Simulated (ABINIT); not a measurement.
# LiBr (Fm-3m): G0W0 in ABINIT against the exchange cutoff, part 2 of 2

Aim: move the exchange cutoff of a G0W0 run on LiBr (Fm-3m) over a wide range.

ABINIT 10.8.3; PBE and many-body steps on it, plane waves. Known limits of the many-body steps: not at the basis limit; no spin-orbit coupling; coarse k mesh.

So far. Step 2 (Screening, 4×4×4 mesh, 36 bands, screening to 130.6 eV): Local fields lower ε∞ by 15 %. On a Γ-centred mesh this coarse the value itself is usually too large, while a short band sum pulls it down.

## (5) 13.2 Ha

Level of this step: G0W0 on PBE, plane waves, norm-conserving pseudopotentials (ABINIT).

The self-energy is evaluated for the states that the input lists, and the levels follow from it, in one-shot runs by the linearised quasiparticle equation.

Contents of run.abi:

```
acell 3*1.0 Angstrom
rprim 
  0.000000000000 2.750650000000 2.750650000000
  2.750650000000 0.000000000000 2.750650000000
  2.750650000000 2.750650000000 0.000000000000
ntypat 2
znucl 3 35
natom 2
typat 1 2
xred 
  0.000000000000 0.000000000000 0.000000000000
  0.500000000000 0.500000000000 0.500000000000
pp_dirpath "pseudos"
pseudos "Li.upf, Br.upf"
ecut 33
ngkpt 4 4 4
nshiftk 1
shiftk 0 0 0
kptopt 1
chksymbreak 0
istwfk *1
occopt 1
irdwfk 1
optdriver 4
nband 36
gwcalctyp 0
ecutsigx 13.2
symsigma 1
nkptgw 1
kptgw 
  0.0000000000 0.0000000000 0.0000000000
bdgw 
  3 9
ecuteps 4.8
irdscr 1
ppmodel 1
indata_prefix "in"
outdata_prefix "out"
tmpdata_prefix "tmp"
```

Launch:

```bash
$ OMP_NUM_THREADS=1 mpirun -n 4 abinit run.abi > log
```

What it wrote:

```text
.Version 10.8.3 of ABINIT. v10.8.2 released Aug 2026.

 Symmetries : space group Fm -3 m (#225); Bravais cF (face-center cubic)
[... echo of the input left out ...]
== DATASET  1 ==================================================================
-   mpi_nproc: 4, omp_nthreads: 1 (-1 if OMP is not activated)

--- !DatasetInfo
iteration_state: {dtset: 1, }
dimensions: {natom: 2, nkpt: 8, mband: 36, nsppol: 1, nspinor: 1, nspden: 1, mpw: 2637, }
cutoff_energies: {ecut:  33.0, pawecutdg:  -1.0, }
[...]
7  11.140  -8.410  -3.721  -3.345   0.833  -0.200  -7.290   1.121  12.261
        8  11.140  -8.410  -3.721  -3.345   0.833  -0.200  -7.290   1.121  12.261
        9  11.140  -8.410  -3.721  -3.345   0.833  -0.200  -7.290   1.121  12.261

== END DATASET(S) ==============================================================
================================================================================

 -outvars: echo values of variables after computation  --------
           etotal      0.0000000000E+00
            nband          36
             nkpt           8
          spgroup         225
 [... the other variables as echoed above ...]

 Calculation completed.
```

It took 2.5 s on 4 MPI ranks of Arm Neoverse V1, shared host; peak memory 0.11 GiB; 9.6 s of CPU time.

This step gave:

```yaml
g0w0_gap_on_the_points_computed: 6.896 eV
starting_gap_on_the_mesh: 4.938 eV
k_of_the_valence_top: 0, 0, 0
k_of_the_conduction_bottom: 0, 0, 0
least_direct_g0w0_gap_on_the_computed_points: 6.896 eV
```

The gap on the mesh goes from 4.94 eV to 6.90 eV, a correction of +1.96 eV.

## (6) 23.1 Ha

run.abi, as its differences from that of step 5:

```diff
@@ -26,3 +26,3 @@
 gwcalctyp 0
-ecutsigx 13.2
+ecutsigx 23.1
 symsigma 1
```

What it wrote:

```text
.Version 10.8.3 of ABINIT. v10.8.2 released Aug 2026.

 Symmetries : space group Fm -3 m (#225); Bravais cF (face-center cubic)
[... echo of the input left out ...]
== DATASET  1 ==================================================================
-   mpi_nproc: 4, omp_nthreads: 1 (-1 if OMP is not activated)

--- !DatasetInfo
iteration_state: {dtset: 1, }
dimensions: {natom: 2, nkpt: 8, mband: 36, nsppol: 1, nspinor: 1, nspden: 1, mpw: 2637, }
cutoff_energies: {ecut:  33.0, pawecutdg:  -1.0, }
[...]
7  11.140  -8.410  -3.721  -3.345   0.833  -0.200  -7.290   1.120  12.260
        8  11.140  -8.410  -3.721  -3.345   0.833  -0.200  -7.290   1.120  12.260
        9  11.140  -8.410  -3.721  -3.345   0.833  -0.200  -7.290   1.120  12.260

== END DATASET(S) ==============================================================
================================================================================

 -outvars: echo values of variables after computation  --------
           etotal      0.0000000000E+00
            nband          36
             nkpt           8
          spgroup         225
 [... the other variables as echoed above ...]

 Calculation completed.
```

It took 2.5 s on 4 MPI ranks; peak memory 0.12 GiB; 9.8 s of CPU time.

This step gave:

| Quantity | Value |
| --- | --- |
| G0W0 gap on the points computed | 6.876 eV |
| starting gap on the mesh | 4.938 eV |
| k of the valence top | 0, 0, 0 |
| k of the conduction bottom | 0, 0, 0 |
| least direct G0W0 gap on the computed points | 6.876 eV |

Against the run before, the gap moves by −0.020 eV.

## (7) 33 Ha

run.abi, as its differences from that of step 6:

```diff
@@ -26,3 +26,3 @@
 gwcalctyp 0
-ecutsigx 23.1
+ecutsigx 33
 symsigma 1
```

What it wrote:

```text
.Version 10.8.3 of ABINIT. v10.8.2 released Aug 2026.

 Symmetries : space group Fm -3 m (#225); Bravais cF (face-center cubic)
[... echo of the input left out ...]
== DATASET  1 ==================================================================
-   mpi_nproc: 4, omp_nthreads: 1 (-1 if OMP is not activated)

--- !DatasetInfo
iteration_state: {dtset: 1, }
dimensions: {natom: 2, nkpt: 8, mband: 36, nsppol: 1, nspinor: 1, nspden: 1, mpw: 2637, }
cutoff_energies: {ecut:  33.0, pawecutdg:  -1.0, }
[...]
7  11.140  -8.410  -3.721  -3.345   0.833  -0.200  -7.290   1.120  12.260
        8  11.140  -8.410  -3.721  -3.345   0.833  -0.200  -7.290   1.120  12.260
        9  11.140  -8.410  -3.721  -3.345   0.833  -0.200  -7.290   1.120  12.260

== END DATASET(S) ==============================================================
================================================================================

 -outvars: echo values of variables after computation  --------
           etotal      0.0000000000E+00
            nband          36
             nkpt           8
          spgroup         225
 [... the other variables as echoed above ...]

 Calculation completed.
```

Wall time 2.5 s (4 MPI ranks); peak memory 0.14 GiB.

This step gave:

| Quantity | Value |
| --- | --- |
| G0W0 gap on the points computed | 6.873 eV |
| starting gap on the mesh | 4.938 eV |
| k of the valence top | 0, 0, 0 |
| k of the conduction bottom | 0, 0, 0 |
| least direct G0W0 gap on the computed points | 6.873 eV |

Against the run before, the gap moves by −0.003 eV.

## (8) The runs together

Times are wall times on 4 MPI ranks of Arm Neoverse V1, shared host, good to a factor of about two. A run's time includes the screening step that it read.

```
    run   mesh  bands  screening cutoff (eV)  DFT gap (eV)  gap on the mesh (eV)  direct (eV)  ε∞ used   time
 3.3 Ha  4×4×4     36                  130.6         4.938                 6.917        6.917     3.34  5.8 s
 6.6 Ha  4×4×4     36                  130.6         4.938                 6.969        6.969     3.34  6.1 s
13.2 Ha  4×4×4     36                  130.6         4.938                 6.896        6.896     3.34  6.2 s
23.1 Ha  4×4×4     36                  130.6         4.938                 6.876        6.876     3.34  6.2 s
  33 Ha  4×4×4     36                  130.6         4.938                 6.873        6.873     3.34  6.2 s
```

## (9) Outcome

| Quantity | Value |
| --- | --- |
| 3.3 Ha | 6.917 eV |
| 6.6 Ha | 6.969 eV |
| 13.2 Ha | 6.896 eV |
| 23.1 Ha | 6.876 eV |
| 33 Ha | 6.873 eV |
| known limits | not at the basis limit; no spin-orbit coupling; coarse k mesh |

The setting moved: exchange cutoff. From 3.3 Ha to 33 Ha the gap moves by −0.04 eV, not steadily: it passes through 6.97 eV. It holds to 0.03 eV from 13.2 Ha on. Bands and screening cutoff are coupled, so a series along one setting does not show full convergence. Below the screening cutoff the correlation part is cut too. Bands and cutoff are finite, so the gap is not at the basis limit. The miss can reach some tenths of an eV and take either sign; the mesh is an error of its own. In the G0W0 runs levels were corrected at 1 k point alone, so a gap called «on the mesh» is the least over those, and an edge elsewhere would be missed. The 4×4×4 mesh is coarse for this cell, which bears on the long-range parts of exchange and screening. The many-body steps are scalar-relativistic: spin-orbit coupling is not in them.

[Paths, hosts, dates, memory and timing lines, banners, echoed tables and standing remarks are left out of the program output.]

[Logs are printed without paths, hosts, clocks, repeated set-up lines and the standing remarks that a program may print on its own settings, such as how far it seeks lower states.]

[Runs of the session that timed out or met a known fault of the program may be left out.]

[Hosts, paths, dates, database ids (printed as entryN), source tags and the programs' standing remarks are cut or masked in the printed files.]

[G0W0 gaps are taken among the corrected bands and points alone; a level outside them can change the order at an edge.]

[Where the unnamed code stands beside ABINIT at settings called matched, ABINIT's density can come from a denser mesh and the files from another edition; pairs whose starting gaps differed by over 0.03 eV were left out, so agreement reads better than it is.]
